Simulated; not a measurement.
# LiPb (Pm-3m): phonons along a line and the smearing

Does LiPb (Pm-3m) have a Kohn anomaly or a soft branch that a wide smearing hides?

Program: an electronic-structure code. Level of theory: DFT PBEsol, scalar-relativistic, plane waves, PAW; PAW set soft_1. Results are calculated unless marked as measured.

**1. Set-up**

It takes space group Pm-3m (No. 221, cubic). Conventional cell: a = 3.522 Å, b = 3.522 Å, c = 3.522 Å, α = 90.00°, β = 90.00°, γ = 90.00°. Nearest to Li lie 8 Pb at 3.05 Å. Nearest to Pb lie 8 Li at 3.05 Å. Farther neighbours are not listed.

**2. Relaxing cell and atoms**

Lattice constant and positions set the bands and the force constants, so the cell is relaxed first.

input.yaml reads:

```yaml
crystal:
  lattice:
    - [3.522, 0.0, 0.0]
    - [0.0, 3.522, 0.0]
    - [0.0, 0.0, 3.522]
  atoms:
    - { symbol: Li, position: [0.5, 0.5, 0.5] }
    - { symbol: Pb, position: [0.0, 0.0, 0.0] }
kpoints:
  mp_grid: { grid: [8, 8, 8] }
hamiltonian:
  xc: pbesol
  pseudopotentials: { kind: paw, paw: { folder: soft_1 }, xc_functional: pbe }
scf:
  occupations: { method: gaussian, width: 0.1 }
output:
  forces: true
  stress: true
  eigenvalues: true
relax:
  adjacent_minimum: "off"
  f_tol: 0.005
  max_steps: 80
  cell: { stress_tol: 0.05 }
```

Launch:

```bash
$ dft run input.yaml --threads 4 --pin off --max-ram 12288MiB --backend cpu --events-out ev --progress --plain --runs-dir out
```

Numbers of over 12 decimals in the logs are rounded to 6 here.

Output:

```text
[the first part of the log is left out]
  E_xc         = -212.756316
  E_vxc        = -149.421560  (∫ρ·V_xc dr)
  E_paw        = -10267.328154  (= ΣΔE_a)
  E_vpaw       = -289.908931  (= ΣTr[D̂ρ^β])
  E_aug_tail   = 0.000246  (compensation charges beyond the density's cutoff)
  E_ewald      = -1329.639618
  E_core_change = 0.062170  (= ΣΔE_core)
  E_smearing   = -0.007232  (= −TS)
  E_closure    = 0.000000  (closes the sum)
  Σ components = -11960.727084   (vs F -11960.727084, Δ=0.00e0)
--- Forces (eV/Å), atoms counted from 1 ---
  atom   1  Li    -0.00000000    -0.00000000     0.00000000
  atom   2  Pb    -0.00000000     0.00000000    -0.00000000
  max |Σ_I F_I| component: 7.89e-31 eV/Å
--- Stress (GPa, compression-positive) ---
       -0.000662      -0.000000      -0.000000
       -0.000000      -0.000662       0.000000
       -0.000000       0.000000      -0.000662
  P = ⅓ Tr σ = -0.0007 GPa (-0.007 kbar)
--- Band table (eV; the first three rows and the last of 35) ---
  k-point 0: bands = ["-37.5212", "-8.3768", "-8.3768", "-8.1131", "-8.1131", "-8.1131", "-2.1413", "10.7739", "10.7739", "10.7739", "14.0938", "14.9771", "14.9771"]
  k-point 1: bands = ["-37.5210", "-8.3744", "-8.3426", "-8.1254", "-8.1254", "-8.1120", "-1.9835", "9.2384", "10.9925", "10.9925", "14.3083", "15.1096", "16.6056"]
  k-point 2: bands = ["-37.5205", "-8.3689", "-8.2608", "-8.1548", "-8.1548", "-8.1094", "-1.5336", "6.9855", "11.6200", "11.6200", "14.4011", "15.5061", "18.6246"]
  k-point 34: bands = ["-37.5172", "-8.2950", "-8.2950", "-8.2950", "-7.9781", "-7.9781", "2.7792", "7.8600", "7.8600", "7.8600", "10.9941", "10.9941", "10.9941"]
--- Relaxed structure (3 steps of the walk, 3 accepted, 1 SCFs on fresh bases) ---
  F+E_penalty+E_count = -11960.72708406 eV   max|allowed force component| = 1.643e-31 eV/Å   (the final SCF, on the basis selected at the relaxed cell)
  cell:  # Å, volume = 43.4025 Å³
    - [3.514296, 0, 0]
    - [0, 3.514296, 0]
    - [0, 0, 3.514296]
  atoms:
    - { symbol: Li, position: [0.5, 0.5, 0.5] }
    - { symbol: Pb, position: [0, 0, 0] }
```

Elapsed: 1.4 s, on 4 threads of Arm Neoverse V2, shared host; peak memory 0.31 GiB.

Relaxation path:

| step | energy less that of the first step (eV) | largest force component (eV/Å) | pressure (GPa) | volume (Å³) |
| --- | --- | --- | --- | --- |
| 1 | 0.0000 | 0.0000 | -0.23 | 43.69 |
| 2 | -0.0002 | 0.0000 | 0.06 | 43.32 |
| 3 | -0.0002 | 0.0000 | 0.00 | 43.40 |
| 4 | -0.0002 | 0.0000 | 0.00 | 43.40 |

The log counts 1 steps on a newly chosen plane-wave basis, not all of them marked here; energy and pressure can jump at such steps.

| conventional cell, symmetrised | before | after | change |
| --- | --- | --- | --- |
| a (Å) | 3.522 | 3.514 | -0.2 % |
| b (Å) | 3.522 | 3.514 | -0.2 % |
| c (Å) | 3.522 | 3.514 | -0.2 % |
| volume (Å³/atom) | 21.84 | 21.70 | -0.7 % |

The relaxed structure:

```cif
data_structure
_symmetry_space_group_name_H-M 'P 1'
_symmetry_Int_Tables_number 1
_cell_length_a 3.5143
_cell_length_b 3.5143
_cell_length_c 3.5143
_cell_angle_alpha 90.000
_cell_angle_beta 90.000
_cell_angle_gamma 90.000
_cell_volume 43.40
loop_
_atom_site_label
_atom_site_type_symbol
_atom_site_fract_x
_atom_site_fract_y
_atom_site_fract_z
_atom_site_occupancy
Li1 Li 0.50000 0.50000 0.50000 1
Pb2 Pb 0.00000 0.00000 0.00000 1
```

This step gave:

* pressure: -6.62e-4 GPa
* volume per atom: 21.70 Å³/atom
* metallic on mesh: yes
* gap on the k-mesh: 0 eV

The largest force is now zero by symmetry and the largest stress component 6.6e-4 GPa, small enough for phonons.

**3. Phonons along a line: Fermi–Dirac smearing of 0.1 eV**

The smearing blurs the Fermi surface that screens the phonons; a Fermi–Dirac width is an electronic temperature.

input.yaml reads:

```yaml
crystal:
  lattice:
    - [3.5142957894, 0.0, 0.0]
    - [0.0, 3.5142957894, 0.0]
    - [0.0, 0.0, 3.5142957894]
  atoms:
    - { symbol: Li, position: [0.5, 0.5, 0.5] }
    - { symbol: Pb, position: [0.0, 0.0, 0.0] }
kpoints:
  mp_grid: { grid: [16, 16, 16] }
hamiltonian:
  xc: pbesol
  pseudopotentials: { kind: paw, paw: { folder: soft_1 }, xc_functional: pbe }
scf:
  occupations: { method: fermi_dirac, width: 0.1 }
output:
  eigenvalues: true
phonons:
  method: dfpt
  qpoints:
    - [0, 0, 0]
    - [0.0, 0.0625, 0.0]
    - [0.0, 0.1875, 0.0]
    - [0.0, 0.3125, 0.0]
    - [0.0, 0.4375, 0.0]
```

Output:

```text
[...]
Crystal: 2 atoms, lattice volume = 43.403 Å³
Basis set: ecut = 420 eV, 847 PW (Γ), exchange–correlation on 48×48×48 points (8 copies of the dense FFT grid, shifted against one another)
Bands: 13, of which v1, the nominal top of the filled ones, is band 9 counted from 1 (8 counted from 0)
Symmetry: 48 space group operations
k-points: 165 of 4096
[...]
SCF iter   1: F=—  HF=-11960.923053 eV  |F-HF|=—  |Δ(HF+E_count)|=         —  Δρ=2.38e-2  dr2=3.61e-1  ethr=3.10e-3  ⟨swp⟩=6.2  Hψ=13235  notcnv=0
[...]
SCF iter   8: F=-11960.754920 eV  HF=-11960.754920 eV  |F-HF|=1.82e-12  |Δ(HF+E_count)|=  2.40e-10  Δρ=9.71e-8  dr2=2.62e-12  ethr=1.00e-12  ⟨swp⟩=5.7  Hψ=11584  notcnv=0
SCF 1 converged in 8 iterations: F = -11960.754920 eV  dr2 = 2.62e-12
[...]
NSCF: frozen V_eff on 165 k-points
[...]
DFPT response loops at q = (0, 0, 0) (fractional): preconditioner auto → Kerker (q_TF=auto, 2.334 Å⁻¹) (partly filled bands, converged f_vac=0.000); β = 1.00, the filter's whole step (`scf.mixing.beta` (0.50) is not read by the response loops under this deck's `scf.mixing.preconditioner`; to damp them name `kerker` or `kerker_dos`, under which they read `scf.mixing.beta`, and type it under 1.00, their step now; both keys bind the ground state too); Broyden in place of MSR1
[...]
SCF converged after 8 iterations
Free energy (F): -11960.754920 eV
[...]
Internal energy: -11960.730366 eV  (E = F + TS)
E sigma→0 (E₀):  -11960.742643 eV
Entropy (-TS):   -0.024554 eV (-12.277 meV/atom)
Fermi energy:    8.467272 eV
[...]
--- Band table (eV; the first three rows and the last of 165) ---
  k-point 0: bands = [... 5 lower, -8.1092, -2.1397, 10.7748, 10.7748, 10.7748, 14.0941, 14.9776, 14.9776]
  k-point 1: bands = [... 5 lower, -8.1090, -2.1000, 10.2774, 10.8299, 10.8299, 14.2170, 15.0107, 15.4303]
  k-point 2: bands = [... 5 lower, -8.1082, -1.9819, 9.2393, 10.9935, 10.9935, 14.3086, 15.1101, 16.6061]
  k-point 164: bands = [... 5 lower, -7.9742, 2.7816, 7.8614, 7.8614, 7.8614, 10.9940, 10.9940, 10.9940]
--- Phonons (Γ-DFPT): 2 representative perturbations + reference (Σ response iterations 8) ---
  ASR residual: 1.356e-5 → 0.000e0 eV/Å²; symmetrization residual: 9.003e-8 eV/Å²
  ASR residual per site (eV/Å²): 1.36e-5 3.15e-6
  Γ frequencies (cm⁻¹): 0.00 0.00 0.00 254.91 254.91 254.91
  non-analytic LO–TO correction: not included (Born effective charges unavailable; polar crystals: no LO–TO splitting at Γ)
--- Phonons (arbitrary-q DFPT): 5 explicit q-points ---
  q = [0, 0, 0] (of the zone-centre solve; hermiticity 1.12e-7, symmetrization 3.97e-11): -0.00 -0.00 0.00 254.91 254.91 254.91
  q = [0, 0.0625, 0] (4 solved perturbations in 4032 linear systems a pass and spin channel, the states on 1296 of 4096 k-point pairs; hermiticity 1.66e-7, symmetrization 6.43e-12): 8.70 8.70 13.86 254.43 254.43 254.70
[...]
sum rule: each row above includes the acoustic sum rule's correction from the zone centre's row sums; it moved no ω² by more than (0.73 cm⁻¹)²
```

Run time: 2.2 min. Hardware: 4 threads; peak memory 1.7 GiB.

In the SCF lines HF is the Harris–Foulkes energy and dr2 the Hartree energy of the density residual, in eV; the loop may stop once dr2 is under the threshold and the program's other checks hold. Hψ counts applications of the Hamiltonian.

Each wavevector solved by linear response. The frequency by |q| along the line:

| \|q\| along the line (Å⁻¹) | mode 1 = mode 2 (cm⁻¹) | mode 3 (cm⁻¹) | mode 4 = mode 5 (cm⁻¹) | mode 6 (cm⁻¹) |
| --- | --- | --- | --- | --- |
| 0.000 | 0 | 0 | 255 | 255 |
| 0.112 | 8.7 | 13.9 | 254 | 255 |
| 0.335 | 25.8 | 38.6 | 249 | 252 |
| 0.559 | 40.0 | 55.2 | 242 | 253 |
| 0.782 | 47.4 | 64.1 | 238 | 256 |

**4. Phonons along a line: Fermi–Dirac smearing of 0.25 eV**

The smearing blurs the Fermi surface that screens the phonons; a Fermi–Dirac width is an electronic temperature.

Changes to input.yaml since step 3:

```diff
@@ -14,3 +14,3 @@
 scf:
-  occupations: { method: fermi_dirac, width: 0.1 }
+  occupations: { method: fermi_dirac, width: 0.25 }
 output:
```

Wider smearing eases the sum over k-points of a metal but moves the result away from its zero-temperature value.

Output:

```text
band count auto-derived: 14 (N_el = 17.0; filled up to band 9; 13 by the electrons, moments and atoms)
[...]
Crystal: 2 atoms, lattice volume = 43.403 Å³
Basis set: ecut = 420 eV, 847 PW (Γ), exchange–correlation on 48×48×48 points (8 copies of the dense FFT grid, shifted against one another)
Bands: 14, of which v1, the nominal top of the filled ones, is band 9 counted from 1 (8 counted from 0)
Symmetry: 48 space group operations
k-points: 165 of 4096
[...]
SCF iter   1: F=—  HF=-11960.984104 eV  |F-HF|=—  |Δ(HF+E_count)|=         —  Δρ=2.37e-2  dr2=3.56e-1  ethr=3.10e-3  ⟨swp⟩=6.0  Hψ=13580  notcnv=0
[...]
SCF iter   8: F=-11960.816798 eV  HF=-11960.816798 eV  |F-HF|=0.00e0  |Δ(HF+E_count)|=  3.77e-10  Δρ=1.40e-7  dr2=6.66e-12  ethr=1.00e-12  ⟨swp⟩=5.5  Hψ=12960  notcnv=0
SCF 1 converged in 8 iterations: F = -11960.816798 eV  dr2 = 6.66e-12
[...]
WARN: eigensolver did not converge in 12 slots of this pass, the one above among them; of largest residual over every band (k=10): 1 band(s) unlocked (lowest unlocked band 13, counted from 0; max residual 6.79e-5 eV among the unlocked bands, 6.79e-5 eV over every band); of lowest unlocked band (k=1): band 13
[...]
SCF converged after 8 iterations
Free energy (F): -11960.816798 eV
[...]
Internal energy: -11960.672077 eV  (E = F + TS)
E sigma→0 (E₀):  -11960.744437 eV
Entropy (-TS):   -0.144721 eV (-72.360 meV/atom)
Fermi energy:    8.484276 eV
[...]
--- Band table (eV; the first three rows and the last of 165) ---
  k-point 0: bands = [... 5 lower, -8.1057, -2.1386, 10.7754, 10.7754, 10.7754, 14.0946, 14.9780, 14.9780, ... 1 higher]
  k-point 1: bands = [... 5 lower, -8.1054, -2.0989, 10.2780, 10.8304, 10.8304, 14.2175, 15.0111, 15.4307, ... 1 higher]
  k-point 2: bands = [... 5 lower, -8.1046, -1.9808, 9.2398, 10.9940, 10.9940, 14.3091, 15.1105, 16.6065, ... 1 higher]
  k-point 164: bands = [... 5 lower, -7.9707, 2.7834, 7.8622, 7.8622, 7.8622, 10.9940, 10.9940, 10.9940, ... 1 higher]
[...]
ASR residual: 3.312e-5 → 0.000e0 eV/Å²; symmetrization residual: 6.205e-8 eV/Å²
  ASR residual per site (eV/Å²): 2.29e-5 3.31e-5
  Γ frequencies (cm⁻¹): 0.00 0.00 0.00 255.05 255.05 255.05
[...]
--- Phonons (arbitrary-q DFPT): 5 explicit q-points ---
[...]
```

It took 2.3 min on 4 threads; peak memory 1.8 GiB; 9.1 min of CPU time.

Each wavevector solved by linear response. Table of frequency by |q| along the line:

| \|q\| along the line (Å⁻¹) | mode 1 = mode 2 (cm⁻¹) | mode 3 (cm⁻¹) | mode 4 = mode 5 (cm⁻¹) | mode 6 (cm⁻¹) |
| --- | --- | --- | --- | --- |
| 0.000 | 0 | 0 | 255 | 255 |
| 0.112 | 8.52 | 14.3 | 254 | 255 |
| 0.335 | 25.6 | 39.9 | 249 | 253 |
| 0.559 | 39.9 | 56.4 | 242 | 253 |
| 0.782 | 47.5 | 63.8 | 238 | 254 |

Against step 3 (now smearing width 0.25 eV), the free energy moves by -30.9 meV an atom.

**5. Phonons along a line: Fermi–Dirac smearing of 0.04 eV**

The smearing blurs the Fermi surface that screens the phonons; a Fermi–Dirac width is an electronic temperature.

Changes to input.yaml since step 4:

```diff
@@ -14,3 +14,3 @@
 scf:
-  occupations: { method: fermi_dirac, width: 0.25 }
+  occupations: { method: fermi_dirac, width: 0.04 }
 output:
```

Narrower smearing comes nearer the zero-temperature value but asks more of the mesh.

Output:

```text
[...]
Crystal: 2 atoms, lattice volume = 43.403 Å³
Basis set: ecut = 420 eV, 847 PW (Γ), exchange–correlation on 48×48×48 points (8 copies of the dense FFT grid, shifted against one another)
Bands: 13, of which v1, the nominal top of the filled ones, is band 9 counted from 1 (8 counted from 0)
Symmetry: 48 space group operations
k-points: 165 of 4096
[...]
SCF iter   1: F=—  HF=-11960.912940 eV  |F-HF|=—  |Δ(HF+E_count)|=         —  Δρ=2.39e-2  dr2=3.61e-1  ethr=3.10e-3  ⟨swp⟩=6.5  Hψ=13205  notcnv=0
[...]
SCF iter   8: F=-11960.744619 eV  HF=-11960.744619 eV  |F-HF|=3.64e-12  |Δ(HF+E_count)|=  2.33e-10  Δρ=1.03e-7  dr2=3.02e-12  ethr=1.00e-12  ⟨swp⟩=7.0  Hψ=11862  notcnv=0
SCF 1 converged in 8 iterations: F = -11960.744619 eV  dr2 = 3.02e-12
[...]
SCF converged after 8 iterations
Free energy (F): -11960.744619 eV
[...]
Internal energy: -11960.740880 eV  (E = F + TS)
E sigma→0 (E₀):  -11960.742750 eV
Entropy (-TS):   -0.003740 eV (-1.870 meV/atom)
Fermi energy:    8.459682 eV
[...]
--- Band table (eV; the first three rows and the last of 165) ---
  k-point 0: bands = [... 5 lower, -8.1109, -2.1403, 10.7745, 10.7745, 10.7745, 14.0939, 14.9774, 14.9774]
  k-point 1: bands = [... 5 lower, -8.1106, -2.1005, 10.2771, 10.8296, 10.8296, 14.2168, 15.0105, 15.4301]
  k-point 2: bands = [... 5 lower, -8.1098, -1.9825, 9.2390, 10.9931, 10.9931, 14.3085, 15.1099, 16.6059]
  k-point 164: bands = [... 5 lower, -7.9759, 2.7807, 7.8609, 7.8609, 7.8609, 10.9940, 10.9940, 10.9940]
[...]
ASR residual: 1.666e-5 → 0.000e0 eV/Å²; symmetrization residual: 1.283e-7 eV/Å²
  ASR residual per site (eV/Å²): 1.41e-5 1.67e-5
  Γ frequencies (cm⁻¹): 0.00 0.00 0.00 254.59 254.59 254.59
[...]
--- Phonons (arbitrary-q DFPT): 5 explicit q-points ---
[...]
```

The job ended after 2.2 min (4 threads; peak memory 1.7 GiB; 8.5 min of CPU time).

Each wavevector solved by linear response. The frequency by |q| along the line:

| \|q\| along the line (Å⁻¹) | mode 1 = mode 2 (cm⁻¹) | mode 3 (cm⁻¹) | mode 4 = mode 5 (cm⁻¹) | mode 6 (cm⁻¹) |
| --- | --- | --- | --- | --- |
| 0.000 | 0 | 0 | 255 | 255 |
| 0.112 | 8.85 | 13.6 | 254 | 254 |
| 0.335 | 25.8 | 38.1 | 249 | 251 |
| 0.559 | 39.9 | 54.3 | 243 | 252 |
| 0.782 | 47.5 | 64.6 | 239 | 257 |

Against step 3 (now smearing width 0.04 eV), the free energy moves by +5.2 meV an atom.

**6. Wavevectors along a line: Methfessel–Paxton smearing of 0.2 eV**

The smearing blurs the Fermi surface that screens the phonons; a Methfessel–Paxton width blurs it less than a thermal one.

Changes to input.yaml since step 5:

```diff
@@ -14,3 +14,3 @@
 scf:
-  occupations: { method: fermi_dirac, width: 0.04 }
+  occupations: { method: methfessel_paxton, width: 0.2 }
 output:
```

Output:

```text
[...]
Crystal: 2 atoms, lattice volume = 43.403 Å³
Basis set: ecut = 420 eV, 847 PW (Γ), exchange–correlation on 48×48×48 points (8 copies of the dense FFT grid, shifted against one another)
Bands: 13, of which v1, the nominal top of the filled ones, is band 9 counted from 1 (8 counted from 0)
Symmetry: 48 space group operations
k-points: 165 of 4096
[...]
SCF iter   1: F=—  HF=-11960.911143 eV  |F-HF|=—  |Δ(HF+E_count)|=         —  Δρ=2.39e-2  dr2=3.62e-1  ethr=3.10e-3  ⟨swp⟩=6.0  Hψ=12868  notcnv=0
[...]
SCF iter   8: F=-11960.742481 eV  HF=-11960.742481 eV  |F-HF|=1.27e-11  |Δ(HF+E_count)|=  1.82e-10  S|Δr|=    0.00e0  Δρ=9.84e-8  dr2=2.72e-12  ethr=1.00e-12  ⟨swp⟩=7.3  Hψ=12711  notcnv=0
SCF 1 converged in 8 iterations: F = -11960.742481 eV  dr2 = 2.72e-12
[...]
SCF converged after 8 iterations
Stability not checked: this state was not tested for a lower state beside it, because cold or Methfessel-Paxton smearing, or corrected tetrahedra, fill the levels in a way that the test cannot read (fill_not_monotonic; see scf.lower_state_search)
Free energy (F): -11960.742481 eV
[...]
Internal energy: -11960.742550 eV  (E = F + TS)
E sigma→0 (E₀):  -11960.742498 eV
Entropy (-TS):   0.000069 eV (0.035 meV/atom)
Fermi energy:    8.460723 eV
Step filling:    the computed levels leave a gap of 0.0409 eV = 0.2 smearing widths at the electron count; against every level under it full and every level over it empty, smearing changes F+E_penalty+E_count by +0.444 meV and its σ→0 estimate by +0.427 meV
[...]
--- Band table (eV; the first three rows and the last of 165) ---
  k-point 0: bands = [... 5 lower, -8.1109, -2.1403, 10.7745, 10.7745, 10.7745, 14.0939, 14.9774, 14.9774]
  k-point 1: bands = [... 5 lower, -8.1106, -2.1006, 10.2771, 10.8296, 10.8296, 14.2168, 15.0105, 15.4301]
  k-point 2: bands = [... 5 lower, -8.1098, -1.9825, 9.2390, 10.9931, 10.9931, 14.3085, 15.1099, 16.6059]
  k-point 164: bands = [... 5 lower, -7.9759, 2.7806, 7.8609, 7.8609, 7.8609, 10.9941, 10.9941, 10.9941]
[...]
ASR residual: 2.097e-5 → 0.000e0 eV/Å²; symmetrization residual: 1.070e-7 eV/Å²
  ASR residual per site (eV/Å²): 1.40e-5 2.10e-5
  Γ frequencies (cm⁻¹): 0.00 0.00 0.00 254.64 254.64 254.64
[...]
--- Phonons (arbitrary-q DFPT): 5 explicit q-points ---
[...]
```

The job ended after 2.2 min (4 threads; peak memory 1.7 GiB).

Each wavevector solved by linear response. Table of frequency by |q| along the line:

| \|q\| along the line (Å⁻¹) | mode 1 = mode 2 (cm⁻¹) | mode 3 (cm⁻¹) | mode 4 = mode 5 (cm⁻¹) | mode 6 (cm⁻¹) |
| --- | --- | --- | --- | --- |
| 0.000 | 0 | 0 | 255 | 255 |
| 0.112 | 8.84 | 13.6 | 254 | 255 |
| 0.335 | 25.8 | 37.7 | 249 | 251 |
| 0.559 | 39.9 | 54.3 | 243 | 252 |
| 0.782 | 47.5 | 64.7 | 239 | 257 |

Against step 3 (now occupations Methfessel-Paxton and smearing width 0.2 eV), the free energy moves by +6.2 meV an atom.

**7. Smearing and the soft branch**

Table of lowest frequency by |q| along the line:

| \|q\| along the line (Å⁻¹) | fermi dirac 0.1 eV, k 16x16x16 (cm⁻¹) | fermi dirac 0.25 eV, k 16x16x16 (cm⁻¹) | fermi dirac 0.04 eV, k 16x16x16 (cm⁻¹) | methfessel paxton 0.2 eV, k 16x16x16 (cm⁻¹) |
| --- | --- | --- | --- | --- |
| 0.000 | 0 | 0 | 0 | 0 |
| 0.112 | 8.7 | 8.52 | 8.85 | 8.84 |
| 0.335 | 25.8 | 25.6 | 25.8 | 25.8 |
| 0.559 | 40.0 | 39.9 | 39.9 | 39.9 |
| 0.782 | 47.4 | 47.5 | 47.5 | 47.5 |

**8. Outcome**

| Property | Result |
| --- | --- |
| phonon run of the rows without a label of their own | PBEsol, k 16×16×16 |
| lowest branch at the last solved point, Fermi–Dirac 0.1 eV | 47.4 cm⁻¹ at \|q\| = 0.782 Å⁻¹ |
| lowest branch at the last solved point, Fermi–Dirac 0.25 eV | 47.5 cm⁻¹ at \|q\| = 0.782 Å⁻¹ |
| lowest branch at the last solved point, Fermi–Dirac 0.04 eV | 47.5 cm⁻¹ at \|q\| = 0.782 Å⁻¹ |
| lowest branch at the last solved point, Methfessel–Paxton 0.2 eV | 47.5 cm⁻¹ at \|q\| = 0.782 Å⁻¹ |

What this shows: No branch softens by more than 4 % of the top frequency as the smearing narrows, so no anomaly that hangs on the smearing shows at these points. The line holds 5 wavevectors, so a narrow dip between them would be missed. Between Fermi–Dirac 0.25 eV and Fermi–Dirac 0.04 eV the largest change, with modes counted by rank of frequency, is in mode 6 at |q| = 0.782 Å⁻¹, from 254 to 257 cm⁻¹; the branches hardly feel the smearing. Where branches cross, a count by rank can hide a softening. At the narrowest width the k mesh may not resolve the Fermi surface, so part of the change can be mesh noise. Spin–orbit coupling, left out here, matters for Pb. The PAW files were made for PBE; under other functionals the run regenerates their frozen core.

[Logs are printed without paths, hosts, clocks, repeated set-up lines and the standing remarks that a program may print on its own settings, such as how far it seeks lower states.]

[Hosts, paths, dates, database ids (printed as entryN), source tags and the programs' standing remarks are cut or masked in the printed files.]
